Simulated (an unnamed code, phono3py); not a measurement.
## CaF2 (Fluorite, Fm-3m): solver, mesh and scattering choices in phono3py

Wanted: the sensitivity of κ of CaF2 (Fluorite) to the choices of the transport step.

What experiment has found for this phase:
- thermal conductivity 9.76 W/m/K near room temperature (given in “Predicting the lattice thermal conductivity of solids by solving the Boltzmann transport equation: AFLOW - AAPL an automated, accurate and efficient framework”, 2017, arXiv:1611.05481)

Main program and level: phono3py 4.10.0; DFT LDA, scalar-relativistic, plane waves, PAW; phono3py on the unnamed code's force constants.

Most raw output is cut from this account.

### Step 1. The structure

It takes space group Fm-3m (No. 225, cubic). Conventional cell: a = 5.326 Å, b = 5.326 Å, c = 5.326 Å, α = 90.00°, β = 90.00°, γ = 90.00°. Nearest to Ca lie 8 F at 2.31 Å. Nearest to F lie 4 Ca at 2.31 Å. Farther neighbours and most contacts between anions are not listed.

### Step 2. Relaxation-time solution

The base run: each mode relaxes on its own with natural isotopes, and rates are split into normal and umklapp parts.

phono3py.yaml reads:

```yaml
phono3py:
  version: "4.10.0"
  frequency_unit_conversion_factor: 15.633302
  symmetry_tolerance: 1.00000e-05

physical_unit:
  atomic_mass: "AMU"
  length: "angstrom"

space_group:
  type: "Fm-3m"
  number: 225
  Hall_symbol: "-F 4 2 3"

primitive_matrix:
- [  1.000000000000000,  0.000000000000000,  0.000000000000000 ]
- [  0.000000000000000,  1.000000000000000,  0.000000000000000 ]
- [  0.000000000000000,  0.000000000000000,  1.000000000000000 ]

supercell_matrix:
- [   3,   0,   0 ]
- [   0,   3,   0 ]
- [   0,   0,   3 ]

# [primitive_cell block left out]
unit_cell:
  lattice:
  - [     0.000000000000000,     2.662982347800000,     2.662982347800000 ] # a
  - [     2.662982347800000,     0.000000000000000,     2.662982347800000 ] # b
  - [     2.662982347800000,     2.662982347800000,     0.000000000000000 ] # c
  points:
  - symbol: Ca # 1
    coordinates: [  0.000000000000000,  0.000000000000000,  0.000000000000000 ]
    mass: 40.078000
    reduced_to: 1
  - symbol: F # 2
    coordinates: [  0.250000000000000,  0.250000000000000,  0.250000000000000 ]
    mass: 18.998403
    reduced_to: 2
  - symbol: F # 3
    coordinates: [  0.750000000000000,  0.750000000000000,  0.750000000000000 ]
    mass: 18.998403
    reduced_to: 3

# [supercell block left out]
phonon_supercell_matrix:
- [   6,   0,   0 ]
- [   0,   6,   0 ]
- [   0,   0,   6 ]

# [phonon_primitive_cell block left out]
# [phonon_supercell block left out]
nac:
  born_effective_charge:
  - # 1 (Ca)
    - [  2.380646488615054,  0.000000000000000,  0.000000000000000 ]
    - [  0.000000000000000,  2.380646488615054,  0.000000000000000 ]
    - [  0.000000000000000,  0.000000000000000,  2.380646488615054 ]
  - # 2 (F)
    - [ -1.190323244307527,  0.000000000000000,  0.000000000000000 ]
    - [  0.000000000000000, -1.190323244307527,  0.000000000000000 ]
    - [  0.000000000000000,  0.000000000000000, -1.190323244307527 ]
  - # 3 (F)
    - [ -1.190323244307527,  0.000000000000000,  0.000000000000000 ]
    - [  0.000000000000000, -1.190323244307527,  0.000000000000000 ]
    - [  0.000000000000000,  0.000000000000000, -1.190323244307527 ]
  dielectric_constant:
    - [  2.369497938659222,  0.000000000000000,  0.000000000000000 ]
    - [  0.000000000000000,  2.369497938659222,  0.000000000000000 ]
    - [  0.000000000000000,  0.000000000000000,  2.369497938659222 ]
  unit_conversion_factor: 14.399645
```

Started as:

```bash
phono3py phono3py.yaml --mesh 21 21 21 --br --isotope --nu --ts 100 150 200 300 400 500 600 800
```

The job ended after 2.6 min (16 threads of Arm Neoverse N1, shared host; peak memory 0.43 GiB).

This step gave:

| Quantity | Value |
| --- | --- |
| κ at 300 K | 14.44 W/m/K |
| κ xx, yy, zz at 300 K | 14.44, 14.44, 14.44 W/m/K |
| normal share of three-phonon scattering at 300 K | 0.501 |

W/m/K. Kappa, by row:

```csv
T (K),xx,yy,zz,yz,xz,xy
100,55.24,55.24,55.24,0,0,0
150,30.8,30.8,30.8,0,0,0
200,22.1,22.1,22.1,0,0,0
300,14.44,14.44,14.44,0,0,0
400,10.79,10.79,10.79,0,0,0
500,8.627,8.627,8.627,0,0,0
600,7.189,7.189,7.189,0,0,0
800,5.394,5.394,5.394,0,0,0
```

Lattice thermal conductivity, xx against temperature:

```csv
temperature (K),"lattice thermal conductivity, xx (W/m/K)"
100,55.2
150,30.8
200,22.1
300,14.4
400,10.8
500,8.63
600,7.19
800,5.39
```

Table of mean scattering rate at 300 K by frequency:

```csv
frequency (THz),normal (1/ps),umklapp (1/ps)
0.30,0.0234,0.00226
0.91,0.0343,0.0052
1.52,0.0671,0.0185
2.12,0.111,0.0533
2.73,0.152,0.0865
3.34,0.196,0.149
3.95,0.227,0.211
4.55,0.233,0.269
5.16,0.319,0.505
5.77,0.243,0.394
6.37,0.285,0.405
6.98,0.279,0.276
7.59,0.279,0.233
8.20,0.296,0.161
8.80,0.304,0.279
9.41,0.369,0.396
10.02,0.452,0.447
10.62,0.375,0.796
11.23,0.524,0.923
11.84,0.684,1.25
12.45,1.29,1.84
13.05,2.53,2.27
13.66,3.36,2.16
14.27,3.71,1.49
```

The base value at 300 K is 14.4 W/(m K).

The lattice thermal conductivity, xx is 14.4 W/m/K at 300 K, going as T^-1.0 above 200 K.

### Step 3. Two programs, one set of constants

This step: DFT LDA, scalar-relativistic, plane waves, PAW (unnamed code).

The unnamed code's figure includes its coherence part. Comparison, by row:

```csv
T (K),unnamed-code RTA (W/m/K),phono3py RTA (W/m/K),difference (%)
100,55.75,55.24,-0.91
150,31.24,30.8,-1.41
200,22.57,22.1,-2.08
300,14.95,14.44,-3.41
400,11.33,10.79,-4.77
500,9.177,8.627,-5.99
600,7.75,7.189,-7.24
800,5.973,5.394,-9.69
```

### Step 4. Without isotopes, third order supercell 3×3×3, supercell 6×6×6

Leaving out the isotope term shows how much the natural mass disorder scatters.

This step: DFT LDA, scalar-relativistic, plane waves, PAW; phono3py on the unnamed code's force constants (phono3py 4.10.0).

phono3py.yaml is that of step 2.

Started as:

```bash
phono3py phono3py.yaml --mesh 21 21 21 --br --ts 100 150 200 300 400 500 600 800
```

Run time: 2.4 min. Hardware: 16 threads; peak memory 0.43 GiB; 36 min of CPU time.

This step gave:

- κ at 300 K: 14.61 W/m/K
- κ xx, yy, zz at 300 K: 14.61, 14.61, 14.61 W/m/K

W/m/K. Kappa, by row:

```csv
T (K),xx,yy,zz,yz,xz,xy
100,57.31,57.31,57.31,0,0,0
150,31.52,31.52,31.52,0,0,0
200,22.49,22.49,22.49,0,0,0
300,14.61,14.61,14.61,0,0,0
400,10.89,10.89,10.89,0,0,0
500,8.688,8.688,8.688,0,0,0
600,7.232,7.232,7.232,0,0,0
800,5.418,5.418,5.418,0,0,0
```

κ at 300 K goes from 14.4 in the base run to 14.6 W/(m K).

### Step 5. Another q-mesh, third order supercell 3×3×3, supercell 6×6×6

The q-mesh of the transport sums changes, with the same scattering terms.

phono3py.yaml is that of step 4.

Started as:

```bash
phono3py phono3py.yaml --mesh 5 5 5 --br --isotope --ts 100 300 600
```

Elapsed: 7.3 s, on 16 threads; peak memory 0.43 GiB.

This step gave:

```
κ at 300 K            : 11.07 W/m/K
κ xx, yy, zz at 300 K : 11.07, 11.07, 11.07 W/m/K
```

W/m/K. Kappa, by row:

```csv
T (K),xx,yy,zz,yz,xz,xy
100,36.66,36.66,36.66,0,0,0
300,11.07,11.07,11.07,0,0,0
600,5.571,5.571,5.571,0,0,0
```

This mesh is too coarse for the transport sums: κ at 300 K comes out at 11.1 against 14.4 W/(m K) in the base run.

### Step 6. Another q-mesh, third order supercell 3×3×3, supercell 6×6×6 (run 2)

phono3py.yaml is that of step 5.

Started as:

```bash
phono3py phono3py.yaml --mesh 7 7 7 --br --isotope --ts 100 300 600
```

The job ended after 7.6 s (16 threads; peak memory 0.43 GiB; 12 s of CPU time).

W/m/K. Kappa, by row:

```csv
T (K),xx,yy,zz,yz,xz,xy
100,45.13,45.13,45.13,0,0,0
300,12.78,12.78,12.78,0,0,0
600,6.4,6.4,6.4,0,0,0
```

κ at 300 K goes from 14.4 in the base run to 12.8 W/(m K).

### Step 7. Another q-mesh, third order supercell 3×3×3, supercell 6×6×6 (run 3)

phono3py.yaml is that of step 6.

Started as:

```bash
phono3py phono3py.yaml --mesh 11 11 11 --br --isotope --ts 100 300 600
```

It took 11 s on 16 threads; peak memory 0.43 GiB; 57 s of CPU time.

W/m/K. Kappa, by row:

```csv
T (K),xx,yy,zz,yz,xz,xy
100,51.33,51.33,51.33,0,0,0
300,13.6,13.6,13.6,0,0,0
600,6.773,6.773,6.773,0,0,0
```

κ at 300 K goes from 14.4 in the base run to 13.6 W/(m K).

### Step 8. Another q-mesh, third order supercell 3×3×3, supercell 6×6×6 (run 4)

phono3py.yaml is that of step 7.

Started as:

```bash
phono3py phono3py.yaml --mesh 15 15 15 --br --isotope --ts 100 300 600
```

Run time: 28 s. Hardware: 16 threads; peak memory 0.43 GiB; 5.3 min of CPU time.

W/m/K. Kappa, by row:

```csv
T (K),xx,yy,zz,yz,xz,xy
100,53.27,53.27,53.27,0,0,0
300,14.08,14.08,14.08,0,0,0
600,7.017,7.017,7.017,0,0,0
```

κ at 300 K goes from 14.4 in the base run to 14.1 W/(m K).

### Step 9. Another q-mesh, third order supercell 3×3×3, supercell 6×6×6 (run 5)

phono3py.yaml is that of step 8.

Started as:

```bash
phono3py phono3py.yaml --mesh 19 19 19 --br --isotope --ts 100 300 600
```

Elapsed: 89 s, on 16 threads; peak memory 0.43 GiB.

κ at 300 K goes from 14.4 in the base run to 14.5 W/(m K).

### Step 10. Another q-mesh, third order supercell 3×3×3, supercell 6×6×6 (run 6)

phono3py.yaml is that of step 9.

Started as:

```bash
phono3py phono3py.yaml --mesh 23 23 23 --br --isotope --ts 100 300 600
```

Elapsed: 4.4 min, on 16 threads; peak memory 0.43 GiB; 66 min of CPU time.

κ at 300 K goes from 14.4 in the base run to 14.6 W/(m K).

### Step 11. Another q-mesh, third order supercell 3×3×3, supercell 6×6×6 (run 7)

phono3py.yaml is that of step 10.

Started as:

```bash
phono3py phono3py.yaml --mesh 29 29 29 --br --isotope --ts 100 300 600
```

Elapsed: 16 min, on 16 threads; peak memory 0.43 GiB; 4.2 h of CPU time.

κ at 300 K goes from 14.4 in the base run to 14.7 W/(m K).

### Step 12. Mesh convergence

This step: DFT LDA, scalar-relativistic, plane waves, PAW (phono3py 4.10.0).

Series, by row:

```csv
mesh points along each axis,kappa at 100 K (W/m/K),kappa at 300 K (W/m/K),kappa at 600 K (W/m/K),seconds
5,36.66,11.07,5.571,7.28
7,45.13,12.78,6.4,7.59
11,51.33,13.6,6.773,10.74
15,53.27,14.08,7.017,28.05
19,55.33,14.47,7.203,88.95
23,55.78,14.56,7.248,262
29,56.81,14.73,7.327,989.6
```

### Step 13. Boundary scattering, third order supercell 3×3×3, supercell 6×6×6

A boundary term v/L is added to each rate, a simple model of grains or a thin sample.

This step: DFT LDA, scalar-relativistic, plane waves, PAW; phono3py on the unnamed code's force constants (phono3py 4.10.0).

phono3py.yaml is that of step 11.

Started as:

```bash
phono3py phono3py.yaml --mesh 21 21 21 --br --isotope --boundary-mfp 0.1 --ts 100 150 200 300 400 500 600 800
```

Elapsed: 2.5 min, on 16 threads; peak memory 0.43 GiB; 36 min of CPU time.

This step gave:

```yaml
kappa_at_300_k: 11.79 W/m/K
kappa_xx_yy_zz_at_300_k: 11.79, 11.79, 11.79 W/m/K
```

W/m/K. Kappa, by row:

```csv
T (K),xx,yy,zz,yz,xz,xy
100,24.06,24.06,24.06,0,0,0
150,19.74,19.74,19.74,0,0,0
200,16.22,16.22,16.22,0,0,0
300,11.79,11.79,11.79,0,0,0
400,9.227,9.227,9.227,0,0,0
500,7.576,7.576,7.576,0,0,0
600,6.428,6.428,6.428,0,0,0
800,4.935,4.935,4.935,0,0,0
```

κ at 300 K goes from 14.4 in the base run to 11.8 W/(m K).

### Step 14. Boundary scattering, third order supercell 3×3×3, supercell 6×6×6 (run 2)

phono3py.yaml is that of step 13.

Started as:

```bash
phono3py phono3py.yaml --mesh 21 21 21 --br --isotope --boundary-mfp 100 --ts 100 150 200 300 400 500 600 800
```

Elapsed: 2.6 min, on 16 threads; peak memory 0.43 GiB.

Numbers from this step:

```
κ at 300 K            : 14.43 W/m/K
κ xx, yy, zz at 300 K : 14.43, 14.43, 14.43 W/m/K
```

W/m/K. Kappa, by row:

```csv
T (K),xx,yy,zz,yz,xz,xy
100,54.97,54.97,54.97,0,0,0
150,30.75,30.75,30.75,0,0,0
200,22.08,22.08,22.08,0,0,0
300,14.43,14.43,14.43,0,0,0
400,10.79,10.79,10.79,0,0,0
500,8.625,8.625,8.625,0,0,0
600,7.188,7.188,7.188,0,0,0
800,5.393,5.393,5.393,0,0,0
```

κ at 300 K goes from 14.4 in the base run to 14.4 W/(m K).

### Step 15. Direct solution of the linearised equation, third order supercell 3×3×3, supercell 6×6×6

Solving the linearised equation directly keeps the heat that normal processes pass on between modes; it is dearer, so the mesh may be smaller.

phono3py.yaml is that of step 14.

Started as:

```bash
phono3py phono3py.yaml --mesh 15 15 15 --lbte --isotope --ts 100 300 600
```

Run time: 4.2 min. Hardware: 16 threads; peak memory 0.45 GiB; 9.4 min of CPU time.

Numbers from this step:

```
κ at 300 K            : 14.67 W/m/K
κ xx, yy, zz at 300 K : 14.67, 14.67, 14.67 W/m/K
```

W/m/K. Kappa, by row:

```csv
T (K),xx,yy,zz,yz,xz,xy,RTA mean
100,55.62,55.62,55.62,0,0,0,53.27
300,14.67,14.67,14.67,0,0,0,14.08
600,7.292,7.292,7.292,0,0,0,7.017
```

On this mesh the direct solution gives 14.7 W/(m K) at 300 K, against 14.1 in the relaxation-time approximation.

### Step 16. Adding coherences, third order supercell 3×3×3, supercell 6×6×6

Close branches can carry heat by tunnelling between them, which the particle picture leaves out.

phono3py.yaml is that of step 15.

Started as:

```bash
phono3py phono3py.yaml --mesh 21 21 21 --br --isotope --tt smm19 --ts 100 150 200 300 400 500 600 800
```

The job ended after 2.7 min (16 threads; peak memory 0.43 GiB).

Numbers from this step:

* κ at 300 K: 14.92 W/m/K
* κ xx, yy, zz at 300 K: 14.92, 14.92, 14.92 W/m/K

W/m/K. Kappa, by row:

```csv
T (K),xx,yy,zz,yz,xz,xy,intra mean,inter mean
100,55.58,55.58,55.58,0,0,0,55.24,0.3337
150,31.16,31.16,31.16,0,0,0,30.8,0.3659
200,22.52,22.52,22.52,0,0,0,22.1,0.4219
300,14.92,14.92,14.92,0,0,0,14.44,0.4851
400,11.31,11.31,11.31,0,0,0,10.79,0.5163
500,9.163,9.163,9.163,0,0,0,8.627,0.536
600,7.74,7.74,7.74,0,0,0,7.189,0.5508
800,5.968,5.968,5.968,0,0,0,5.394,0.5738
```

κ at 300 K goes from 14.4 in the base run to 14.9 W/(m K).

### Step 17. Gaussian smearing, third order supercell 3×3×3, supercell 6×6×6

A Gaussian replaces the tetrahedron method for energy conservation; its width must match the mesh.

phono3py.yaml is that of step 16.

Started as:

```bash
phono3py phono3py.yaml --mesh 21 21 21 --br --isotope --sigma 0.03 --ts 100 300 600
```

Wall time 2.5 min (16 threads); peak memory 0.43 GiB.

Numbers from this step:

| Item | Value |
| --- | --- |
| κ at 300 K | 14.51 W/m/K |
| κ xx, yy, zz at 300 K | 14.51, 14.51, 14.51 W/m/K |

W/m/K. Kappa, by row:

```csv
T (K),xx,yy,zz,yz,xz,xy
100,55.79,55.79,55.79,0,0,0
300,14.51,14.51,14.51,0,0,0
600,7.221,7.221,7.221,0,0,0
```

With a width of 0.03 THz κ at 300 K is 14.5 W/(m K), +0.5 % from the tetrahedron value.

### Step 18. Gaussian smearing, third order supercell 3×3×3, supercell 6×6×6 (run 2)

phono3py.yaml is that of step 17.

Started as:

```bash
phono3py phono3py.yaml --mesh 21 21 21 --br --isotope --sigma 0.4 --ts 100 300 600
```

Elapsed: 2.6 min, on 16 threads; peak memory 0.43 GiB; 38 min of CPU time.

This step gave:

```
κ at 300 K            : 13.95 W/m/K
κ xx, yy, zz at 300 K : 13.95, 13.95, 13.95 W/m/K
```

W/m/K. Kappa, by row:

```csv
T (K),xx,yy,zz,yz,xz,xy
100,53.04,53.04,53.04,0,0,0
300,13.95,13.95,13.95,0,0,0
600,6.94,6.94,6.94,0,0,0
```

With a width of 0.4 THz κ at 300 K is 13.9 W/(m K), -3.4 % from the tetrahedron value; a width this large blurs energy conservation.

Between step 17 and this run (sigma 0.4 THz) the value for the κ at 300 K moves from 14.5 W/m/K to 13.9 W/m/K (-4 %).

### Step 19. Two-phonon phase space, third order supercell 3×3×3, supercell 6×6×6

The two-phonon density of states counts the channels open to a mode, without matrix elements.

phono3py.yaml is that of step 18.

Started as:

```bash
phono3py phono3py.yaml --mesh 23 23 23 --jdos --gp 0 --num-freq-points 80
```

Wall time 7.4 s (16 threads); peak memory 0.43 GiB; 11 s of CPU time.

Joint density of states at Gamma against frequency; read off at these points:

```csv
frequency (THz),absorption class (1/THz),decay class (1/THz)
0.0,0,0
0.4,14.3,5.4e-4
0.7,13.3,0.00215
1.5,12.6,0.0123
1.9,13.9,0.0207
2.2,12.1,0.0319
3.3,11.5,0.0725
4.1,9.57,0.111
4.8,8.62,0.158
5.6,7.05,0.218
6.3,4.23,0.293
7.0,2.42,0.389
7.8,1.32,0.518
8.5,0.836,0.723
9.6,0.403,1.20
10.4,0.298,1.88
11.1,0.218,3.57
11.9,0.150,6.04
12.6,0.0904,6.05
13.3,0.0432,6.20
14.1,0,7.17
15.2,0,6.85
15.9,0,7.73
16.7,0,9.66
17.4,0,9.57
18.1,0,9.02
18.9,0,5.30
19.6,0,5.19
20.8,0,4.50
21.5,0,2.46
22.2,0,2.25
23.0,0,1.37
23.7,0,1.09
24.4,0,0.571
25.2,0,0.147
25.9,0,0.117
27.1,0,0.0849
27.8,0,0.0657
28.5,0,0.0422
29.3,0,0
```

The joint density of states at Gamma (absorption class) has its highest peak at 0.37 THz.

### Step 20. Without the dipole term, third order supercell 3×3×3, supercell 6×6×6

Dropping the dipole term tests how much its part of the interpolation matters for κ.

phono3py.yaml is that of step 19.

Started as:

```bash
phono3py phono3py.yaml --mesh 21 21 21 --br --isotope --nonac --ts 100 300 600
```

Elapsed: 2.7 min, on 16 threads; peak memory 0.43 GiB; 39 min of CPU time.

This step gave:

| Quantity | Value |
| --- | --- |
| κ at 300 K | 14.64 W/m/K |
| κ xx, yy, zz at 300 K | 14.64, 14.64, 14.64 W/m/K |

W/m/K. Kappa, by row:

```csv
T (K),xx,yy,zz,yz,xz,xy
100,55.35,55.35,55.35,0,0,0
300,14.64,14.64,14.64,0,0,0
600,7.308,7.308,7.308,0,0,0
```

κ at 300 K goes from 14.4 to 14.6 W/(m K). Only the interpolation between the solved wavevectors changes, and the fewer these are, the more it matters.

### Step 21. A changed mass, third order supercell 3×3×3, supercell 6×6×6

Changing one mass at fixed force constants separates the effect of mass from that of bonding.

phono3py.yaml is that of step 20.

Started as:

```bash
phono3py phono3py.yaml --mesh 21 21 21 --br --mass 40.078 56.995 56.995 --ts 100 300 600
```

The job ended after 2.5 min (16 threads; peak memory 0.43 GiB; 38 min of CPU time).

This step gave:

```yaml
kappa_at_300_k: 9.364 W/m/K
kappa_xx_yy_zz_at_300_k: 9.364, 9.364, 9.364 W/m/K
```

W/m/K. Kappa, by row:

```csv
T (K),xx,yy,zz,yz,xz,xy
100,34.41,34.41,34.41,0,0,0
300,9.364,9.364,9.364,0,0,0
600,4.595,4.595,4.595,0,0,0
```

Without isotope scattering in either run, κ at 300 K goes from 14.6 to 9.36 W/(m K).

### Step 22. Mass disorder, third order supercell 3×3×3, supercell 6×6×6

A typed mass variance takes the place of the natural one on the sites of one element, as a model of more or less disorder.

phono3py.yaml is that of step 21.

Started as:

```bash
phono3py phono3py.yaml --mesh 21 21 21 --br --isotope --mv 0.001 0 0 --ts 100 150 200 300 400 500 600 800
```

Wall time 2.6 min (16 threads); peak memory 0.43 GiB; 39 min of CPU time.

This step gave:

* κ at 300 K: 14.08 W/m/K
* κ xx, yy, zz at 300 K: 14.08, 14.08, 14.08 W/m/K

W/m/K. Kappa, by row:

```csv
T (K),xx,yy,zz,yz,xz,xy
100,51.48,51.48,51.48,0,0,0
150,29.38,29.38,29.38,0,0,0
200,21.31,21.31,21.31,0,0,0
300,14.08,14.08,14.08,0,0,0
400,10.58,10.58,10.58,0,0,0
500,8.492,8.492,8.492,0,0,0
600,7.094,7.094,7.094,0,0,0
800,5.339,5.339,5.339,0,0,0
```

κ at 300 K goes from 14.4 in the base run to 14.1 W/(m K).

### Step 23. A faulty attempt, third order supercell 3×3×3, supercell 6×6×6

This input was changed on purpose, to see how the program answers.

phono3py.yaml is that of step 22.

Started as:

```bash
phono3py phono3py.yaml --mesh 1 1 1 --br --ts 300
```

Elapsed: 7.1 s, on 16 threads; peak memory 0.43 GiB.

The run finished. A setting was moved off its sound value on purpose, so it serves as a test and not as the result.

The fault put into the input: one q point.

### Step 24. Results

| Property | Result |
| --- | --- |
| κ at 300 K, RTA, natural isotopes, mesh 21×21×21 | 14.4 W/m/K |
| κ at 300 K, RTA, pure, mesh 21×21×21 | 14.6 W/m/K |
| κ at 300 K, LBTE, mesh 15×15×15 | 14.7 W/m/K |
| κ at 300 K, with coherences, mesh 21×21×21 | 14.9 W/m/K |
| κ at 300 K, no dipole term, mesh 21×21×21 | 14.6 W/m/K |

On these constants κ of CaF2 (Fluorite) at 300 K is 14.4 W/(m K) in the base run, by relaxation time; smearing and coherences move that between 13.9 and 14.9. The full solution gives 14.7 W/(m K) (phono3py, mesh 15×15×15). On the same constants and mesh the unnamed code's figure, which includes its coherence part, and phono3py's, which doesn't, differ by up to 9.7 %; with phono3py's own coherence part added, which is defined differently, the largest difference is 0.32 %. The last step of the mesh series (23 to 29) moves κ at 300 K by +1.2 %, while the coarsest mesh gives 75 % of the densest value. Normal processes make 50 % of the three-phonon scattering at 300 K, weighting modes by their heat capacity. A boundary length of 0.1 µm leaves 82 % of κ at 300 K. A boundary length of 100 µm leaves 100 % of κ at 300 K. Scaling the mass of F by 3 at fixed force constants, a model exercise, multiplies the isotope-free κ by 0.641. A mass variance of 0.001 on the Ca sites, typed in place of the natural one, gives 98 % of the base value. A measured thermal conductivity near room temperature is 9.76 W/m/K (arXiv:1611.05481); the calculated 14.7 W/m/K differs by +50 %. The relaxed cell is 7 % smaller in volume than the database cell, which stiffens most phonons and usually raises κ; no run here tested that. Four-phonon, defect and boundary scattering, which are left out, would lower the calculated value; thermal expansion is left out too. The cell of these runs is 7 % smaller in volume than the database cell; frequencies and all that rests on them shift with it.

[Logs are printed without paths, hosts, clocks, repeated set-up lines and the standing remarks that a program may print on its own settings, such as how far it seeks lower states.]

[Hosts, paths, dates, database ids (printed as entryN), source tags and the programs' standing remarks are cut or masked in the printed files.]

[A step with changed settings may run another functional than the one named; its input shows which.]
